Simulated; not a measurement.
**Bands by layer and vacuum level of bilayer ZrBrN**

Aim: the bands that angle-resolved photoemission would see on bilayer ZrBrN, and the vacuum level.

Main program and level: unnamed code; DFT, LDA, plane-wave PAW, default files, scalar-relativistic.

Report form: the programs' logs are mostly left out.

## Step 1: The starting structure

Symmetry: Pmmn, No. 59, orthorhombic system. Conventional cell: a = 3.581 Å, b = 4.116 Å, c = 8.701 Å, α = 90.00°, β = 90.00°, γ = 90.00°. Nearest to Zr lie 4 N at 2.12 Å and 2 Br at 2.85 Å. Nearest to Br lie 2 Zr at 2.85 Å. N has 4 Zr at 2.12 Å nearest. Farther neighbours and most contacts between anions are not listed.

## Step 2: The crystal that the slab is cut from

The crystal itself, as given and without relaxation, is the reference for what the surface changes.

input.yaml

```yaml
crystal:
  lattice:
    - [3.581, 0.0, 0.0]
    - [0.0, 4.116, 0.0]
    - [0.0, 0.0, 8.701]
  atoms:
    - { symbol: Zr, position: [0.5, 0.0, 0.905] }
    - { symbol: Zr, position: [0.0, 0.5, 0.095] }
    - { symbol: Br, position: [0.0, 0.0, 0.65] }
    - { symbol: Br, position: [0.5, 0.5, 0.35] }
    - { symbol: "N", position: [0.0, 0.0, 0.035] }
    - { symbol: "N", position: [0.5, 0.5, 0.965] }
kpoints:
  mp_grid: { grid: [8, 8, 4] }
scf:
  occupations: { method: fermi_dirac, width: 0.02 }
  n_extra_bands: 12
hamiltonian:
  xc: lda
  pseudopotentials: { kind: paw }
output:
  forces: true
  stress: true
  efg: { contact_densities: true }
  dos:
    projected: true
    de: 0.05
    e_range: [-30, 12]
    nscf_kmesh: { grid: [12, 10, 6] }
```

Started as:

```console
dft run input.yaml --threads 4 --pin off --max-ram 12288MiB --backend cpu --events-out ev --progress --plain --runs-dir out
```

The job ended after 10 s (4 threads of Intel Xeon Platinum 8488C (Sapphire Rapids), shared host; peak memory 0.7 GiB; 35 s of CPU time).

This step gave:

```yaml
free_energy: -14300.4270 eV
fermi_energy: 6.648 eV
symmetry_operations: 8
pressure: -2.966 GPa
gap_on_the_k_mesh: 1.524 eV
zero_of_energy: valence-band maximum
share_of_occupied_states_in_no_projected_shell: 0.004 of the occupied states in the window
```

Simulated valence spectra by photon energy, shown to 13 eV, since a deeper line would dwarf them at some energies; the 100 % can be that line's tail at the edge; this run's widths, added to any smearing of the DOS itself: Gaussian 0.45 eV, Lorentzian 0.05 eV plus 0.03 an eV of depth. Intensity against binding energy, zero at the valence-band maximum; values in % of the maximum within 13 eV:

```
binding energy (eV)  21.2 eV  100 eV  1486.7 eV  5950 eV
               -1.0    0.689   0.560      0.801    0.553
               -0.5     1.26   0.935       1.37    0.914
                0.0     9.21    5.88       9.42     6.02
                0.5     68.4    40.5       70.8     45.0
                1.0     98.1    63.3       98.7     62.8
                1.5     70.1    42.6       71.7     45.3
                2.0     68.7    38.5       70.8     44.3
                2.5     57.8    40.5       52.4     31.2
                3.0     74.7    73.4       49.3     24.9
                3.5     76.6    88.8       41.0     18.4
                4.0     30.5    38.7       15.4     7.40
                4.5     24.6    33.1       11.5     5.68
                5.0     4.17    5.56       2.40     1.36
                5.5     1.21    1.63       1.07    0.755
                6.0    0.692    1.03      0.842    0.668
                6.5    0.468   0.814      0.763    0.658
                7.0    0.343   0.729      0.746    0.685
                7.5    0.264   0.716      0.769    0.742
                8.0    0.211   0.758      0.826    0.828
                8.5    0.173   0.856      0.922    0.952
                9.0    0.144    1.03       1.07     1.13
                9.5    0.122    1.32       1.30     1.39
               10.0    0.105    1.83       1.66     1.78
               10.5   0.0916    2.83       2.31     2.45
               11.0   0.0805    5.32       3.73     3.74
               11.5        -    16.1       8.86     7.48
               12.0        -    58.5       28.1     20.3
               12.5        -    82.6       45.9     39.8
```

Maxima picked by a test of local sharpness, so broad peaks and shoulders can be missing; peaks within 0.45 eV of a curve's cut are left out. Valence peaks, by row:

```
photon energy (eV)  binding energy (eV)  height (% of the maximum within 13 eV)  main shell  its share (%)
              21.2                4.244                                   29.89        N 2p           52.4
              21.2                3.294                                   88.74        N 2p          44.02
              21.2                1.944                                   69.08       Br 4p          69.32
              21.2               0.8941                                     100       Br 4p          71.63
               100                26.29                                   28.97       Zr 4p          78.56
               100                12.49                                   82.78        N 2s          91.15
               100                4.294                                   39.69        N 2p          93.59
               100                3.344                                     100        N 2p          92.75
               100               0.8941                                   65.57        N 2p          77.56
              1487                26.19                                     325       Zr 4p          99.52
              1487                13.34                                   105.6       Br 4s          89.81
              1487                3.194                                   50.26       Br 4p          48.03
              1487                1.944                                   71.47       Br 4p          86.47
              1487               0.9441                                     100       Br 4p          92.26
              5950                26.19                                   267.1       Zr 4p          99.61
              5950                13.39                                   167.7       Br 4s          96.35
              5950                1.944                                   44.82       Br 4p          89.72
              5950               0.9441                                   63.61       Br 4p          94.36
```

Recipe: projected DOS times atomic cross section and asymmetry factor (linear light, 10° from the polarisation), occupied states only, Fermi edge at 20 K, a Lorentzian width of 0.05 eV growing by 0.03 eV per eV of binding energy, and a resolution of 0.45 eV. Curves are cut 10 eV under the photon energy, above any shell that the free atom's threshold puts out of reach, or at the lower edge of the window: 11.2 eV at 21.2 eV, 28.2 eV at 100 eV, 28.2 eV at 1486.7 eV and 28.2 eV at 5950 eV. Matrix elements of the solid and inelastic losses aren't modelled, nor non-dipole terms, which matter above 3 keV.

How the area divides among the shells (%):

```
shell  21.2 eV  100 eV  1486.7 eV  5950 eV
Zr 4p      0.0     8.7       57.5     55.9
Zr 4d     20.0     1.0        5.3      1.2
Br 4s      0.0    10.8       11.8     23.6
Br 4p     51.1     5.8       20.2     15.5
 N 2s      0.0    27.4        4.3      2.5
 N 2p     28.8    45.6        0.3      0.0
```

Cross sections used, in Mb an electron:

```
shell  21.2 eV  100 eV  1486.7 eV  5950 eV
Zr 4p        -   0.067     0.0024   8.2e-5
Zr 4d      5.5   0.029     5.6e-4   4.9e-6
Br 4s        -   0.072     0.0013   7.8e-5
Br 4p      3.2   0.032     8.7e-4   2.4e-5
 N 2s        -    0.23     5.8e-4   1.0e-5
 N 2p      3.1    0.17     2.8e-5   1.2e-7
```

## Step 3: Relaxation

System of this step: ZrBrN. The cell holds 12 atoms: 4 Br, 4 Zr and 4 N. Its edges and angles: a = 3.581 Å, b = 4.116 Å, c = 29.792 Å, α = 90.0°, β = 90.0°, γ = 90.0°. It derives from ZrBrN. How the cell was made: sheets cut from a layered crystal; 2 sheets. Regions: L1, 1 atom (1 Br); L2, 1 atom (1 Zr); L3, 1 atom (1 N); mid, 2 atoms (2 Br); rest, 7 atoms (3 N, 3 Zr and 1 Br). Vacuum lies along c.

The cut or typed positions aren't at rest, and spectra shift with geometry, so the relaxation comes first. A dispersion term is on, which sets the spacing of the sheets. Its parameters are those fitted for PBE, a rough choice beside LDA, which binds strongly by itself.

input.yaml

```yaml
crystal:
  lattice:
    - [3.581, 0.0, 0.0]
    - [0.0, 4.116, 0.0]
    - [0.0, 0.0, 29.7917]
  atoms:
    - { symbol: Br, position: [0.5, 0.5, 0.74825203] }
    - { symbol: Zr, position: [0.0, 0.5, 0.673776421] }
    - { symbol: "N", position: [0.0, 0.0, 0.656252748] }
    - { symbol: "N", position: [0.5, 0.5, 0.635808463] }
    - { symbol: Zr, position: [0.5, 0.0, 0.618284791] }
    - { symbol: Br, position: [0.0, 0.0, 0.543809182] }
    - { symbol: Br, position: [0.5, 0.5, 0.456190818] }
    - { symbol: Zr, position: [0.0, 0.5, 0.381715209] }
    - { symbol: "N", position: [0.0, 0.0, 0.364191537] }
    - { symbol: "N", position: [0.5, 0.5, 0.343747252] }
    - { symbol: Zr, position: [0.5, 0.0, 0.326223579] }
    - { symbol: Br, position: [0.0, 0.0, 0.25174797] }
kpoints:
  mp_grid: { grid: [6, 6, 1] }
scf:
  occupations: { method: fermi_dirac, width: 0.02 }
  n_extra_bands: 11
hamiltonian:
  xc: lda
  pseudopotentials: { kind: paw }
  dispersion: d3bj
output:
  forces: true
  write_potential: true
  volumetric_format: []
relax:
  f_tol: 0.03
  max_steps: 45
  cell: { fix: [c, alpha, beta] }
```

It took 35 s on 4 threads; peak memory 1.2 GiB; 2.2 min of CPU time.

Step by step:

```
step  energy less that of the first step (eV)  largest force component (eV/Å)  pressure (GPa)  volume (Å³)
   1                                   0.0000                          1.5954           -2.84       439.11
   2                                  -0.3991                          1.5271            0.28       424.31
   3                                  -0.6404                          0.2039           -0.42       424.94
   4                                  -0.6611                          0.1970            0.02       425.08
   5                                  -0.6631                          0.1500           -0.17       427.40
   6                                  -0.6674                          0.0045            0.01       425.91
  7*                                  -0.6591                          0.0052           -0.01       425.91
```

Relaxation steps marked * repeat the geometry before them on a plane-wave basis chosen anew for their cell, so energy and pressure can jump there.

The run keeps the 8 symmetry operations that it works with, so distortions that break them were not tested.

```
cell as run  before  after  change
      a (Å)   3.581  3.541  -1.1 %
      b (Å)   4.116  4.037  -1.9 %
```

The atoms that moved most (Å, along periodic axes as changes of fractional coordinates times the final cell, across vacuum about the mean position):

```
atom     dx     dy      dz  length
 Br1  0.000  0.000  -0.412   0.412
Br12  0.000  0.000   0.412   0.412
 Zr8  0.000  0.000   0.344   0.344
 Zr5  0.000  0.000  -0.344   0.344
 N10  0.000  0.000   0.316   0.316
  N3  0.000  0.000  -0.316   0.316
  N9  0.000  0.000   0.271   0.271
  N4  0.000  0.000  -0.271   0.271
```

A gap read on the k-mesh alone can miss the band edges.

Numbers from this step:

| Property | Result |
| --- | --- |
| free energy | -28604.3661 eV |
| Fermi energy | 2.040 eV |
| pressure | -0.01197 GPa |
| gap on the k-mesh | 1.759 eV |
| ionisation potential, upper face | 6.479 eV |
| upper vacuum level less the lowest empty level (Kohn–Sham affinity) | 4.72 eV |
| ionisation potential, lower face | 6.479 eV |

The relaxation ends with a largest force component of 0.0052 eV/Å.

## Step 4: Bands by layer

The main run: bands along the zone's path, each state's share in the top and middle regions, the DOS and the planar potential.

input.yaml

```yaml
crystal:
  lattice:
    - [3.5410149202, 0.0, 0.0]
    - [0.0, 4.0373725428, 0.0]
    - [0.0, 0.0, 29.7917]
  atoms:
    - { symbol: Br, position: [0.5, 0.5, 0.7344270539] }
    - { symbol: Zr, position: [0.0, 0.5, 0.6656412905] }
    - { symbol: "N", position: [0.0, 0.0, 0.6456330937] }
    - { symbol: "N", position: [0.5, 0.5, 0.6267161728] }
    - { symbol: Zr, position: [0.5, 0.0, 0.6067361851] }
    - { symbol: Br, position: [0.0, 0.0, 0.5382130222] }
    - { symbol: Br, position: [0.5, 0.5, 0.4617869778] }
    - { symbol: Zr, position: [0.0, 0.5, 0.3932638149] }
    - { symbol: "N", position: [0.0, 0.0, 0.3732838272] }
    - { symbol: "N", position: [0.5, 0.5, 0.3543669063] }
    - { symbol: Zr, position: [0.5, 0.0, 0.3343587095] }
    - { symbol: Br, position: [0.0, 0.0, 0.2655729461] }
kpoints:
  mp_grid: { grid: [8, 6, 1] }
scf:
  occupations: { method: fermi_dirac, width: 0.02 }
  n_extra_bands: 14
hamiltonian:
  xc: lda
  pseudopotentials: { kind: paw }
output:
  forces: true
  write_potential: true
  volumetric_format: []
  efg: { contact_densities: true }
  dos:
    projected: true
    de: 0.05
    e_range: [-30, 12]
    method: { smearing: { sigma: 0.12, scheme: gaussian } }
  eigenstates:
    kpoints:
      - [0.5, 0.0, 0.0]
      - [0.45, 0.0, 0.0]
      - [0.4, 0.0, 0.0]
      - [0.35, 0.0, 0.0]
      - [0.3, 0.0, 0.0]
      - [0.25, 0.0, 0.0]
      # [... 28 more points ...]
      - [0.5, 0.125, 0.0]
      - [0.5, 0.0625, 0.0]
    e_range: [-8.0, 6.0]
    unfold:
      supercell_matrix: [[1, 0, 0], [0, 1, 0], [0, 0, 1]]
      layers:
        axis: 3
        edges: [0.131307, 0.344362, 0.42121, 0.57879, 0.655637, 0.868692]
```

The job ended after 18 s (4 threads; peak memory 1.3 GiB; 68 s of CPU time).

This step gave:

```
free energy                                                         : -28601.1428 eV
gap on the k-mesh                                                   : 1.760 eV
upper vacuum level less the lowest empty level (Kohn–Sham affinity) : 4.720 eV
```

A(k,E), total over k along the path and E. Zero: valence-band maximum.

Ten even steps from '0' (0.1 eV⁻¹) to '9' (10.0 eV⁻¹), each cell a mean:
```
2233344432234200000000123334543211112
4443333445543333221234432222234421144
3445544432233223467642111110011245853
8765444443223455433344444444444569778
1122321112333465544444555556766542111
0000001210002210111111111111111100000
0000000012221000000000000000000000000
0000000000000000000000000000000000000
0000000000000000000000000000000000000
0000000001221000000000000000000000000
1111112233333321100000000000000133111
8766655444444566555532221111114434788
3344556666665445444576557777775454333
3333557766655554333336754456654332223
6665454333345544543344577778888765566
8888853222222346687766778864334567898
3456776666666666689997543334444455433
3321122322222222333334544321122444333
0000000011222221100000012344443210000
0000000000000000000000000000000000000
0000000000000000000000000000000000000
0000000000000000000000000000000000000
```
Columns: k along the path (Å⁻¹) from 0 to 3.33; rows upwards: E (eV) from -6.83 to 5.47.

A(k,E), top over k along the path and E. Zero: valence-band maximum.

Values in eV⁻¹, 12 rows by 16 columns, each cell a mean:
```
0.65 0.70 0.82 0.99 0.93 0.83 0.39 0.23 0.26 0.53 0.61 0.63 0.64 0.53 0.27 0.50
1.05 0.94 0.94 0.83 0.61 0.70 0.71 1.00 1.00 0.61 0.44 0.35 0.29 0.57 1.23 1.17
0.40 0.48 0.43 0.39 0.59 0.67 0.89 0.70 0.66 0.75 0.81 0.86 0.92 0.83 0.53 0.39
0.06 0.06 0.08 0.25 0.31 0.24 0.09 0.11 0.11 0.10 0.11 0.10 0.08 0.08 0.07 0.06
0.05 0.05 0.06 0.07 0.10 0.08 0.06 0.06 0.06 0.05 0.05 0.05 0.05 0.05 0.05 0.05
0.19 0.19 0.20 0.29 0.42 0.36 0.22 0.18 0.14 0.09 0.08 0.08 0.08 0.16 0.23 0.19
1.04 1.08 1.06 1.16 1.17 1.04 1.04 1.05 1.06 0.77 0.73 0.72 0.68 0.79 0.93 1.03
0.72 0.67 1.11 1.25 1.11 1.24 1.19 0.94 0.94 1.40 1.17 1.34 1.58 1.19 0.83 0.75
1.21 1.51 0.99 0.53 0.50 0.58 0.83 1.15 1.18 1.09 1.46 1.27 1.01 1.13 1.17 1.15
0.60 0.35 0.44 0.53 0.48 0.45 0.48 0.55 0.57 0.55 0.43 0.37 0.37 0.51 0.61 0.64
0.06 0.05 0.05 0.09 0.13 0.15 0.13 0.07 0.06 0.07 0.09 0.19 0.24 0.14 0.07 0.06
0.02 0.02 0.02 0.02 0.03 0.03 0.03 0.03 0.03 0.03 0.03 0.03 0.03 0.03 0.03 0.03
```
Columns: k along the path (Å⁻¹) from 0 to 3.33; rows upwards: E (eV) from -6.83 to 5.47.

A(k,E), middle over k along the path and E. Zero: valence-band maximum.

Ten even steps from '_' (0.02 eV⁻¹) to '@' (2.51 eV⁻¹), each cell a mean:
```
......::::::::--::......::..__________________........::----::............
::::::..........::::::............______........................______..::
..........................____....::::::....____________________..::--....
::::......::::::::::....::::::::..........::::::::::............::--::::::
________________..::::::::::::--::::::::::::::::::::::------::::::________
____________________________________..____________________________________
__________________________________________________________________________
__________________________________________________________________________
__________________________________________________________________________
____________________..____________________________________________________
............::::::------::::::..........________________________________..
####****++++====**********####%%@@@@@@%%++====::........__........::==**##
====++********####%%%%%%%%%%%%##******##@@**==++**##****++++++**####**====
====----==++%%@@@@%%##**==--------::::::==%%%%++======++==++++++==========
======----++**++======++##**==----------====**%%**++**%%@@@@##****++======
------==++++::............::==++++======------++####**==========----------
::::==**++--::::::::::::::::::------==========++**########******==--::::::
####++--::::::::................::------------::............::--==****####
....______________............____________________......::::::............
__________________________________________________________________________
__________________________________________________________________________
__________________________________________________________________________
```
Columns: k along the path (Å⁻¹) from 0 to 3.33; rows upwards: E (eV) from -6.83 to 5.47.

Peaks of A(k,E) at the labelled points: for each region the eleven nearest the zero at most, each over 6 % of that point's highest, and the highest may be left out; weight and spread sum the levels within three half widths or 0.3 eV, so near peaks share levels. Peaks of the spectral function, the first 40 of 82 rows:

```
point  weight on  E (eV)  A (1/eV)  weight near the peak  rms spread of levels (eV)
    X      total   -4.27     4.701                     4                      0.155
    X      total   -4.03     4.951                     4                      0.155
    X      total   -3.09     12.14                    10                       0.21
    X      total   -2.63     6.702                    10                      0.294
    X      total   -1.11      12.3                     8                      0.052
    X      total    3.67     9.939                     8                      0.122
    X      total    4.63     7.019                     4                      0.014
    X        top   -3.99     1.401                  0.83                      0.064
    X        top   -3.07     1.739                 1.854                      0.249
    X        top   -2.63     1.608                 1.624                      0.236
    X        top   -1.03     2.074                 1.352                      0.051
    X        top    3.69     1.834                 1.484                      0.124
    X        top    4.63      1.15                 0.646                       0.01
    X     middle   -4.31     2.688                 1.681                       0.05
    X     middle   -3.17     0.981                 0.685                      0.227
    X     middle   -2.37     2.214                 1.363                      0.073
    X     middle   -1.15     3.171                  1.95                      0.011
    X     middle    3.57     0.767                   0.6                      0.121
    X     middle    4.63     0.839                 0.483                      0.009
    Γ      total   -4.71     3.364                     2                      0.067
    Γ      total   -3.71      8.74                     6                      0.089
    Γ      total   -2.13     7.104                     9                      0.363
    Γ      total   -1.55     6.976                     8                      0.362
    Γ      total   -0.55     3.954                     5                       0.37
    Γ      total   -0.05      4.02                     4                       0.26
    Γ      total    1.75     3.498                     2                          0
    Γ      total    3.21     6.568                     4                      0.031
    Γ      total    4.49     7.242                     6                       0.21
    Γ        top   -4.71     0.566                 0.346                      0.067
    Γ        top   -3.69     1.016                 0.719                      0.106
    Γ        top   -2.09     1.592                 2.049                      0.336
    Γ        top   -1.57     1.875                 2.172                      0.365
    Γ        top   -0.63     0.748                  0.71                      0.304
    Γ        top   -0.09     0.407                 0.515                      0.253
    Γ        top    1.75     0.593                 0.336                          0
    Γ        top    3.21     1.293                 0.779                      0.024
    Γ        top    4.49     1.474                 1.412                      0.242
    Γ        top    4.99     0.969                 1.766                      0.409
    Γ        top    5.49     0.691                 0.743                      0.252
    Γ     middle   -4.75     0.434                 0.248                       0.06
```

(Part 1 of 3 ends here.)

[Logs are printed without paths, hosts, clocks, repeated set-up lines and the standing remarks that a program may print on its own settings, such as how far it seeks lower states.]

[Hosts, paths, dates, database ids (printed as entryN), source tags and the programs' standing remarks are cut or masked in the printed files.]

[Maps of the electrostatic potential energy from the program leave out the sawtooth potential of an applied field or a dipole correction, so their vacuum need not be flat; work functions include it.]
